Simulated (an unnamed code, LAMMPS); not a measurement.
**Site preference of Ga in place of Al in Al2O3 with crystalline order left by the classical run (155 atoms)**

Aim: make Ga in place of Al at several sites of Al2O3 with crystalline order left by the classical run (155 atoms), relax each, and compare their energies.

Method: Kohn-Sham DFT, r2SCAN, PAW (set soft_1), plane waves, in the unnamed code.

## (1) The starting structure

The cell holds 155 atoms: 62 Al and 93 O. Its edges and angles: a = 11.604 Å, b = 11.604 Å, c = 11.604 Å, α = 90.0°, β = 90.0°, γ = 90.0°. 155 atoms (62 Al, 93 O) placed at random at 3.36 g/cm³, melted at 5000 K for 10 ps at fixed volume with the Morse and Coulomb pair potential with partial charges (Pedone, Malavasi, Menziani, Cormack and Segre, J. Phys. Chem. B 110, 11780 (2006)). Quenched from 5000 K to 300 K at 20 K/ps and fixed volume, held 5 ps, then minimised at fixed cell.

Limits known from the start: The quench rate of 20 K/ps far exceeds what a furnace or splat quench reaches, so expect more defects and frozen-in strain than in a real sample. The network of bonds at the start is that of the classical potential that made the cell, and needn't be the one that DFT or experiment would give. The Brillouin zone is sampled at Γ only, in a cell whose shortest periodic width is 12 Å.

## (2) Single point at the start

A single point comes first, to see the forces before anything moves.

File input.yaml:

```yaml
crystal:
  lattice:
    - [11.6041, 0.0, 0.0]
    - [0.0, 11.6041, 0.0]
    - [0.0, 0.0, 11.6041]
  atoms:
    - { symbol: Al, position: [0.65499, 0.2939, 0.50163] }
    - { symbol: Al, position: [0.72357, 0.22273, 0.01758] }
    - { symbol: Al, position: [0.77202, 0.03779, 0.86618] }
    - { symbol: Al, position: [0.65736, 0.97354, 0.11189] }
    - { symbol: Al, position: [0.00908, 0.39387, 0.57835] }
    - { symbol: Al, position: [0.48205, 0.50672, 0.70734] }
    - { symbol: Al, position: [0.48673, 0.23284, 0.91953] }
    - { symbol: Al, position: [0.20288, 0.84809, 0.97004] }
    - { symbol: Al, position: [0.17599, 0.29775, 0.24795] }
    - { symbol: Al, position: [0.01322, 0.87108, 0.48796] }
    - { symbol: Al, position: [0.96584, 0.10639, 0.17744] }
    - { symbol: Al, position: [0.76277, 0.01977, 0.61092] }
    - { symbol: Al, position: [0.99412, 0.94558, 0.7825] }
    - { symbol: Al, position: [0.26401, 0.38502, 0.64823] }
    - { symbol: Al, position: [0.28947, 0.0911, 0.81997] }
    - { symbol: Al, position: [0.37488, 0.99455, 0.56854] }
    - { symbol: Al, position: [0.21413, 0.84328, 0.69023] }
    - { symbol: Al, position: [0.41101, 0.98545, 0.03117] }
    - { symbol: Al, position: [0.88511, 0.67472, 0.38338] }
    - { symbol: Al, position: [0.0941, 0.44347, 0.8922] }
    - { symbol: Al, position: [0.43076, 0.75844, 0.89297] }
    - { symbol: Al, position: [0.84615, 0.25706, 0.71993] }
    - { symbol: Al, position: [0.92353, 0.16142, 0.45703] }
    - { symbol: Al, position: [0.47176, 0.49833, 0.96088] }
    - { symbol: Al, position: [0.61604, 0.86978, 0.47794] }
    - { symbol: Al, position: [0.48096, 0.22514, 0.17716] }
    - { symbol: Al, position: [0.04834, 0.51472, 0.23071] }
    - { symbol: Al, position: [0.47532, 0.22754, 0.67135] }
    - { symbol: Al, position: [0.70596, 0.5511, 0.55415] }
    - { symbol: Al, position: [0.23774, 0.50114, 0.42482] }
    - { symbol: Al, position: [0.44422, 0.73765, 0.60638] }
    - { symbol: Al, position: [0.64992, 0.66316, 0.82775] }
    [... 117 atom lines left out ...]
    - { symbol: O, position: [0.626, 0.28127, 0.91226] }
    - { symbol: O, position: [0.9591, 0.50265, 0.1029] }
    - { symbol: O, position: [0.51918, 0.32912, 0.44228] }
    - { symbol: O, position: [0.55922, 0.51347, 0.57315] }
    - { symbol: O, position: [0.67862, 0.01951, 0.74731] }
    - { symbol: O, position: [0.83589, 0.17147, 0.84077] }
kpoints:
  mp_grid: { grid: [1, 1, 1] }
hamiltonian:
  xc: r2scan
  pseudopotentials: { kind: paw, paw: { folder: soft_1 } }
scf:
  occupations: { method: fixed }
output:
  forces: true
```

Launch:

```bash
> dft run input.yaml --threads 4 --pin off --max-ram 15872MiB --backend cpu --events-out ev --progress --plain --runs-dir out
```

Numbers of over 12 decimals in the logs are rounded to 6 here.

The log of the run:

```text
[...]
Pseudopotentials: kind: paw
Pseudopotential: Al, paw, valence charge 3, recommended cutoff 500 eV (meta_gga), soft_1/Al.paw
Pseudopotential: O, paw, valence charge 6, recommended cutoff 500 eV (meta_gga), soft_1/O.paw
[... 6 lines on functional and potentials left out ...]
Crystal: 155 atoms, lattice volume = 1562.552 Å³
Basis set: ecut = 500 eV, 39607 PW (Γ), exchange–correlation on 360×360×360 points (64 copies of the dense FFT grid, shifted against one another)
Bands: 527, of which v1, the nominal top of the filled ones, is band 372 counted from 1 (371 counted from 0)
Symmetry: 1 space group operations
Space group: P1 (ITA 1), of the structure as read, at distance tolerance 1.2e-4 Å
k-points: 1
[... 7 lines on functional and potentials left out ...]
Initial density: superposition of atomic densities (chi_scale 0.1, normalization cell, long waves kept (reshape's long-wave potential 0.04 eV rms))
Initial wavefunctions: pseudopotential atomic-orbital guess
[...]
SCF iter   1: F=—  HF=-86679.465264 eV  |F-HF|=—  |Δ(HF+E_count)|=         —  Δρ=1.30e-1  dr2=2.72e2  dr2_τ=2.77e1  ethr=3.10e-3  ⟨swp⟩=5.0  Hψ=1592  notcnv=0  defer=148
preconditioner: auto → Resta (q_TF=auto, 2.411 Å⁻¹)  ε∞=3.0  [insulator: Δε(μ)=5.930 eV  Ē_g=18.287 eV  n_scr=364 (ndim 8)  ℏωp=25.6 eV  f_vac=0.000  ε∞_Penn≈3.0]
SCF iter   2: F=—  HF=-86622.453436 eV  |F-HF|=—  |Δ(HF+E_count)|=    5.70e1  Δρ=4.60e-2  dr2=1.98e1  dr2_τ=5.46e0  ethr=3.10e-3  ⟨swp⟩=4.0  Hψ=1171  notcnv=0  defer=151
SCF iter   3: F=—  HF=-86628.322096 eV  |F-HF|=—  |Δ(HF+E_count)|=    5.87e0  Δρ=2.32e-2  dr2=5.49e0  dr2_τ=3.85e-1  ethr=2.65e-3  ⟨swp⟩=2.0  Hψ=385  notcnv=0  defer=110
automatic band count: iteration 3 solves 488 bands in place of 527: the levels show a gap, and the empty bands left out lie too high to hold charge; the band table lists the bands solved (type scf.n_extra_bands for more)
SCF iter   4: F=—  HF=-86628.410597 eV  |F-HF|=—  |Δ(HF+E_count)|=   8.85e-2  Δρ=3.42e-3  dr2=1.25e-1  dr2_τ=1.84e-2  ethr=7.37e-4  ⟨swp⟩=3.0  Hψ=871  notcnv=0  defer=112
SCF iter   5: F=—  HF=-86628.395023 eV  |F-HF|=—  |Δ(HF+E_count)|=   1.56e-2  Δρ=1.19e-3  dr2=1.45e-2  dr2_τ=2.14e-3  ethr=1.68e-5  ⟨swp⟩=2.0  Hψ=685  notcnv=0  defer=114
[...]
SCF iter  10: F=—  HF=-86628.396573 eV  |F-HF|=—  |Δ(HF+E_count)|=   5.43e-8  Δρ=3.89e-6  dr2=1.68e-7  dr2_τ=2.61e-8  ethr=1.34e-11  ⟨swp⟩=4.0  Hψ=1526  notcnv=0
SCF iter  11: F=-86628.396573 eV  HF=-86628.396573 eV  |F-HF|=2.34e-9  |Δ(HF+E_count)|=   2.79e-8  Δρ=5.75e-7  dr2=4.65e-9  dr2_τ=3.69e-10  ethr=1.34e-11  ⟨swp⟩=4.0  Hψ=1282  notcnv=0
SCF 1 converged in 11 iterations: F = -86628.396573 eV  dr2 = 4.65e-9
[...]
SCF converged after 11 iterations
Free energy (F): -86628.396573 eV
Harris-Foulkes:  -86628.396573 eV  (|F-HF|=2.34e-9)
Internal energy: -86628.396573 eV  (E = F + TS)
E sigma→0 (E₀):  -86628.396573 eV
Fermi energy:    6.074265 eV
--- Per-component energies (eV) ---
[...]
Σ components = -86628.396573   (vs F -86628.396573, Δ=0.00e0)
--- Forces (eV/Å), atoms counted from 1 ---
  atom   1  Al    -0.55617948     0.21947702     0.00954112
  atom   2  Al    -0.33316670     0.21657397     0.23069035
  atom   3  Al    -0.17843912    -0.15639023    -0.10108212
  atom   4  Al    -0.12545154     0.02487054    -0.34411810
[...]
atom 155  O      0.28807913     0.13422196     0.72040270
  max |Σ_I F_I| component: 9.43e-5 eV/Å
```

The job ended after 60 s (4 threads of Arm Neoverse V2, shared host; peak memory 4.6 GiB; 3.9 min of CPU time).

The r.m.s. force at the start is 0.40 eV/Å.

## (3) Relaxation

With the cell held, the atoms are moved downhill towards a nearby minimum.

File input.yaml:

```yaml
crystal:
  lattice:
    - [11.6041, 0.0, 0.0]
    - [0.0, 11.6041, 0.0]
    - [0.0, 0.0, 11.6041]
  atoms:
    [... the 155 atom lines of step 2 ...]
kpoints:
  mp_grid: { grid: [1, 1, 1] }
hamiltonian:
  xc: r2scan
  pseudopotentials: { kind: paw, paw: { folder: soft_1 } }
scf:
  occupations: { method: fixed }
output:
  forces: true
relax:
  f_tol: 0.05
  max_steps: 120
```

The log of the run:

```text
[...]
Crystal: 155 atoms, lattice volume = 1562.552 Å³
Basis set: ecut = 500 eV, 39607 PW (Γ), exchange–correlation on 360×360×360 points (64 copies of the dense FFT grid, shifted against one another)
Bands: 527, of which v1, the nominal top of the filled ones, is band 372 counted from 1 (371 counted from 0)
Symmetry: 1 space group operations
[...]
k-points: 1
[...]
SCF iter   1: F=—  HF=-86679.465264 eV  |F-HF|=—  |Δ(HF+E_count)|=         —  Δρ=1.30e-1  dr2=2.72e2  dr2_τ=2.77e1  ethr=3.10e-3  ⟨swp⟩=5.0  Hψ=1592  notcnv=0  defer=148
[...]
SCF iter   8: F=-86628.396571 eV  HF=-86628.396570 eV  |F-HF|=2.82e-7  |Δ(HF+E_count)|=   1.17e-5  Δρ=2.62e-5  dr2=8.54e-6  dr2_τ=1.03e-6  ethr=8.40e-9  ⟨swp⟩=2.0  Hψ=1596  notcnv=0
SCF 1 converged in 8 iterations: F = -86628.396571 eV  dr2 = 8.54e-6
[...]
relax step   1: F+E_penalty+E_count = -86628.39657067 eV  Δ(F+E_penalty+E_count) = +0.000e0 eV  max|allowed force component| = 1.292e0 eV/Å  Δτ_max = 0.0000 Å  (8 SCF iters, dr2 threshold 6.25e-5 eV, accepted)
[...]
relax step   2: F+E_penalty+E_count = -86629.62098624 eV  Δ(F+E_penalty+E_count) = -1.224e0 eV  max|allowed force component| = 8.756e-1 eV/Å  Δτ_max = 0.0513 Å  (6 SCF iters, dr2 threshold 1.00e-4 eV, accepted)
[...]
relax step   3: F+E_penalty+E_count = -86630.95872233 eV  Δ(F+E_penalty+E_count) = -1.338e0 eV  max|allowed force component| = 3.898e-1 eV/Å  Δτ_max = 0.2000 Å  (7 SCF iters, dr2 threshold 4.79e-5 eV, accepted)
[...]
relax step   4: F+E_penalty+E_count = -86631.16938707 eV  Δ(F+E_penalty+E_count) = -2.107e-1 eV  max|allowed force component| = 8.355e-2 eV/Å  Δτ_max = 0.2000 Å  (7 SCF iters, dr2 threshold 3.01e-5 eV, accepted)
[...]
relax step   5: F+E_penalty+E_count = -86631.20743718 eV  Δ(F+E_penalty+E_count) = -3.805e-2 eV  max|allowed force component| = 9.046e-2 eV/Å  Δτ_max = 0.2000 Å  (8 SCF iters, accepted)
[...]
relax step   6: F+E_penalty+E_count = -86631.23334027 eV  Δ(F+E_penalty+E_count) = -2.590e-2 eV  max|allowed force component| = 4.999e-2 eV/Å  Δτ_max = 0.1184 Å  (8 SCF iters, accepted)
[...]
SCF iter   2: F=-86631.233340 eV  HF=-86631.233340 eV  |F-HF|=4.70e-9  |Δ(HF+E_count)|=   4.47e-9  Δρ=8.57e-7  dr2=1.35e-8  dr2_τ=1.64e-9  ethr=1.11e-11  ⟨swp⟩=4.0  Hψ=1233  notcnv=0
SCF 7 converged in 2 iterations: F = -86631.233340 eV  dr2 = 1.35e-8
SCF converged after 2 iterations
Free energy (F): -86631.233340 eV
[...]
Internal energy: -86631.233340 eV  (E = F + TS)
E sigma→0 (E₀):  -86631.233340 eV
Fermi energy:    5.917774 eV
[...]
Σ components = -86631.233340   (vs F -86631.233340, Δ=0.00e0)
--- Forces (eV/Å), atoms counted from 1 ---
  atom   1  Al     0.01627497    -0.00259089     0.01658726
  atom   2  Al    -0.01045065     0.00631592    -0.00432576
  atom   3  Al     0.00841190    -0.00403223    -0.00331272
  atom   4  Al     0.00411141     0.00447484    -0.00502745
[...]
atom 155  O     -0.01136226    -0.00753932     0.00326101
  max |Σ_I F_I| component: 5.95e-5 eV/Å
--- Relaxed structure (6 steps of the walk, 6 accepted, 0 SCFs on fresh bases) ---
  F+E_penalty+E_count = -86631.23334027 eV   max|allowed force component| = 4.999e-2 eV/Å
  atoms:
    - { symbol: Al, position: [0.653317, 0.289705, 0.499846] }
    - { symbol: Al, position: [0.729372, 0.222681, 0.00790613] }
    - { symbol: Al, position: [0.771599, 0.037636, 0.865353] }
    - { symbol: Al, position: [0.654560, 0.976720, 0.114908] }
[...]
- { symbol: O, position: [0.824628, 0.179414, 0.849086] }
```

Wall time 4.5 min (4 threads); peak memory 4.4 GiB; 18 min of CPU time.

The relaxation converged after 6 steps, 2.84 eV below its start, with a largest force component of 0.050 eV/Å.

## (4) Single point at the relaxed geometry

One more single point at the end of the walk gives the fuller output and checks the residual forces.

File input.yaml:

```yaml
crystal:
  lattice:
    - [11.6041, 0.0, 0.0]
    - [0.0, 11.6041, 0.0]
    - [0.0, 0.0, 11.6041]
  atoms:
    - { symbol: Al, position: [0.65332, 0.28971, 0.49985] }
    - { symbol: Al, position: [0.72937, 0.22268, 0.00791] }
    - { symbol: Al, position: [0.7716, 0.03764, 0.86535] }
    - { symbol: Al, position: [0.65456, 0.97672, 0.11491] }
    - { symbol: Al, position: [0.00547, 0.3925, 0.57358] }
    - { symbol: Al, position: [0.48184, 0.49934, 0.70051] }
    [... 143 atom lines left out ...]
    - { symbol: O, position: [0.62522, 0.28666, 0.90533] }
    - { symbol: O, position: [0.95489, 0.50104, 0.09663] }
    - { symbol: O, position: [0.51656, 0.32326, 0.44151] }
    - { symbol: O, position: [0.55979, 0.51209, 0.56919] }
    - { symbol: O, position: [0.67273, 0.01808, 0.75058] }
    - { symbol: O, position: [0.82463, 0.17941, 0.84909] }
kpoints:
  mp_grid: { grid: [1, 1, 1] }
hamiltonian:
  xc: r2scan
  pseudopotentials: { kind: paw, paw: { folder: soft_1 } }
scf:
  occupations: { method: fixed }
output:
  forces: true
  stress: true
  populations: true
  dos:
    method: { smearing: { sigma: 0.1 } }
    de: 0.1
    projected: { site_lists: { Al: [Al], O: [O] } }
  eigenvalues: true
  write_density: true
  write_potential: true
  volumetric_format: npy
  elf: true
```

The log of the run:

```text
[...]
Crystal: 155 atoms, lattice volume = 1562.552 Å³
Basis set: ecut = 500 eV, 39607 PW (Γ), exchange–correlation on 360×360×360 points (64 copies of the dense FFT grid, shifted against one another)
Bands: 527, of which v1, the nominal top of the filled ones, is band 372 counted from 1 (371 counted from 0)
Symmetry: 1 space group operations
[...]
k-points: 1
[...]
SCF iter   1: F=—  HF=-86681.252216 eV  |F-HF|=—  |Δ(HF+E_count)|=         —  Δρ=1.29e-1  dr2=2.68e2  dr2_τ=2.73e1  ethr=3.10e-3  ⟨swp⟩=5.0  Hψ=1764  notcnv=0  defer=149
[...]
SCF iter  11: F=-86631.233335 eV  HF=-86631.233335 eV  |F-HF|=3.04e-9  |Δ(HF+E_count)|=   3.86e-8  Δρ=6.79e-7  dr2=6.27e-9  dr2_τ=5.16e-10  ethr=1.34e-11  ⟨swp⟩=8.0  Hψ=2678  notcnv=0
SCF 1 converged in 11 iterations: F = -86631.233335 eV  dr2 = 6.27e-9
[...]
SCF converged after 11 iterations
Free energy (F): -86631.233335 eV
[...]
Internal energy: -86631.233335 eV  (E = F + TS)
E sigma→0 (E₀):  -86631.233335 eV
Fermi energy:    5.917429 eV
[...]
--- Forces (eV/Å), atoms counted from 1 ---
  atom   1  Al     0.01591355    -0.00392675     0.01511080
  atom   2  Al    -0.00917111     0.00597909    -0.00454523
  atom   3  Al     0.00864937    -0.00592955    -0.00232853
  atom   4  Al     0.00402479     0.00410901    -0.00554432
  atom   5  Al     0.01462729    -0.00703052    -0.00263636
  atom   6  Al    -0.00184746    -0.01151744    -0.02399907
  atom   7  Al     0.00655325    -0.00590869     0.00137839
  atom   8  Al    -0.00477599    -0.00915589    -0.01686590
  atom   9  Al     0.04824326    -0.01124980    -0.04850833
  atom  10  Al    -0.00568353     0.00675156     0.00056881
  atom  11  Al     0.01792032    -0.00286805     0.00150596
  atom  12  Al     0.01677011    -0.00077534    -0.00375287
  atom  13  Al     0.00358496     0.00801897    -0.00717660
  atom  14  Al    -0.00937080    -0.00485497    -0.00217985
[...]
atom 154  O     -0.00393848    -0.00088815    -0.00074800
  atom 155  O     -0.01098234    -0.00536586     0.00178635
  max |Σ_I F_I| component: 7.36e-5 eV/Å
--- Stress (GPa, compression-positive) ---
       -1.269398      -0.555172       2.332831
       -0.555179      -5.113232      -1.707872
        2.332823      -1.707895      -8.878995
  P = ⅓ Tr σ = -5.0872 GPa (-50.872 kbar)
--- Band table (eV) ---
[...]
--- Löwdin populations: 155 sites ---
  site symbol       q [e]
     0     Al      1.6026
     1     Al      1.6561
     2     Al      1.6047
[...]
154      O      6.8642
  spilling = 0.008270 (of n_electrons = 744.000000)
```

The job ended after 92 s (4 threads; peak memory 4.7 GiB; 6 min of CPU time).

The run gave:

```
free energy                                      : -86631.2333 eV
free energy per atom                             : -558.9112 eV/atom
SCF cycles                                       : 11
pressure                                         : -5.087 GPa
r.m.s. force component                           : 0.00961 eV/Å
longest force                                    : 0.06933 eV/Å
Fermi energy                                     : 5.917 eV
gap (highest filled to lowest empty level) : 4.436 eV
spilling of the projection                       : 0.00827
```

Löwdin charges by element and coordination (they lack the spilled electrons, 0.040 e an atom on average):

| element | coordination | atoms | mean charge (e) | spread | least | most |
| --- | --- | --- | --- | --- | --- | --- |
| Al | all | 62 | 1.38 | 0.0276 | 1.32 | 1.44 |
| Al | 4 | 28 | 1.40 | 0.0109 | 1.38 | 1.44 |
| Al | 5 | 23 | 1.37 | 0.0124 | 1.34 | 1.40 |
| Al | 6 | 11 | 1.33 | 0.0088 | 1.32 | 1.35 |
| O | all | 93 | -0.854 | 0.0152 | -0.893 | -0.818 |
| O | 2 | 4 | -0.882 | 0.009 | -0.893 | -0.869 |
| O | 3 | 71 | -0.858 | 0.0107 | -0.885 | -0.835 |
| O | 4 | 18 | -0.833 | 0.0079 | -0.847 | -0.818 |

Density of states as counts of states in windows of 1 eV (from the Fermi level), total and the larger projections:

| from (eV) | to (eV) | total | O p | Al p |
| --- | --- | --- | --- | --- |
| -10 | -8 | 0.0 | 0.0 | 0.0 |
| -8 | -7 | 1.7 | 1.3 | 0.1 |
| -7 | -6 | 54.5 | 41.2 | 3.9 |
| -6 | -5 | 69.9 | 53.9 | 8.7 |
| -5 | -4 | 79.7 | 64.4 | 10.4 |
| -4 | -3 | 91.8 | 79.4 | 8.6 |
| -3 | -2 | 105.5 | 96.7 | 5.6 |
| -2 | -1 | 101.0 | 96.1 | 2.6 |
| -1 | 0 | 52.7 | 50.8 | 0.9 |
| 0 | 1 | 1.1 | 1.1 | 0.0 |
| 1 | 4 | 0.0 | 0.0 | 0.0 |
| 4 | 5 | 2.0 | 0.0 | 0.1 |

With fixed occupations the program's Fermi level is the highest filled level; weight inside the gap is the broadening of levels at its edges.

Between -21 and -10 eV lie 186 more states.

The levels nearest the highest filled one (over half full), pooled over k-points and spins:

| level less the highest filled one (eV) | occupation |
| --- | --- |
| -0.388 | 2 |
| -0.382 | 2 |
| -0.332 | 2 |
| -0.265 | 2 |
| -0.101 | 2 |
| 0 | 2 |
| 4.44 | 0 |
| 6.08 | 0 |
| 6.16 | 0 |
| 6.26 | 0 |
| 6.43 | 0 |
| 6.51 | 0 |

Valence density in the ac plane at fractional y = 0.226, with atoms of Al and O within 0.2 Å of it. It is the smooth field of the valence electrons, not physical close to the nuclei.

Ten steps, logarithmic in the rise over the least value, from '0' (0.0 e/Å³) to '9' (6.7 e/Å³), each cell a mean:
```
332223454321123322233432111110012
333235788531111101345543223321112
222236899631122211355542245653111
111124676421234432233321246764210
011011233211345532111100135653210
221111221101244431100000123332222
542223555311123221234321111111345
653236898521111002467753112222356
543236898521121113579863223433335
222124565311233322467753123443222
111111222101344321234432112332111
111100000001333321111111111122222
211100112211222222212333210012333
210002456542101232223577531012333
100013689863101222124799742122221
000013689853222321113688642234321
000012466532123332101345422345431
111111233210122332111222101234321
111112233210112211234543111222211
111113567531111001368875323454321
110014799742111112469986335787531
000013688742123322357764335898631
111002345421124432123332124676421
121111222211124432112220012332211
```
Columns run along a (11.6 Å), rows up along c (11.6 Å). Atoms in or near the plane, at fractional coordinates: Al at (0.73, 0.01), Al at (0.49, 0.92), Al at (0.49, 0.17), Al at (0.48, 0.66), Al at (0.40, 0.41), Al at (0.76, 0.24), O at (0.22, 0.90), O at (0.64, 0.15), O at (0.22, 0.65), O at (0.24, 0.13), O at (0.25, 0.37).

Electrostatic potential energy in the ac plane at fractional y = 0.226, with atoms of Al and O within 0.2 Å of it. With pseudopotentials it is smooth inside the atoms' cores, unlike the true potential.

Ten even steps from '0' (-26 eV) to '9' (13 eV), each cell a mean:
```
765578877788875555688756755899998
645457202788864896577776668999998
644466000699874675577799987689998
876688545899986556799999985259999
988899999999987788999999987568999
998899999999987778899999875555789
887778878999875555799999855884688
565456102899855996553489864555786
754455001899865885620059987667888
876568768999986556874479999889999
988889999999988888887667899999999
999999999998878899875446899988888
999999999986555789876556899987678
999999976764796579988633799987778
999999500054786579998300389998889
999988500166555789999621578899999
999877765798888889999986555688999
999875578999988777899974796579999
999876678999975555688775786579999
999988754899864897561026555678998
999999400299974675540006887312788
999999610499987556785356676100688
999999987889998888999755655646889
888889987788998778898648974789999
```
Columns run along a (11.6 Å; values clipped at the 3rd and 97th percentile), rows up along c (11.6 Å). Atoms in or near the plane, at fractional coordinates: Al at (0.73, 0.01), Al at (0.49, 0.92), Al at (0.49, 0.17), Al at (0.48, 0.66), Al at (0.40, 0.41), Al at (0.76, 0.24), O at (0.22, 0.90), O at (0.64, 0.15), O at (0.22, 0.65), O at (0.24, 0.13), O at (0.25, 0.37).

The highest filled and lowest empty levels differ by 4.44 eV (at Γ alone); a semilocal functional tends to put such gaps too low. In a disordered cell it changes from sample to sample, and tail or defect levels can set it. Mean Löwdin charges: Al +1.38, O -0.85 e (they miss 0.83 % of the electrons, so they add up to more than the cell's charge).

[end of part 1 of 3]

[Logs are printed without paths, hosts, clocks, repeated set-up lines and the standing remarks that a program may print on its own settings, such as how far it seeks lower states.]

[Hosts, paths, dates, database ids (printed as entryN), source tags and the programs' standing remarks are cut or masked in the printed files.]
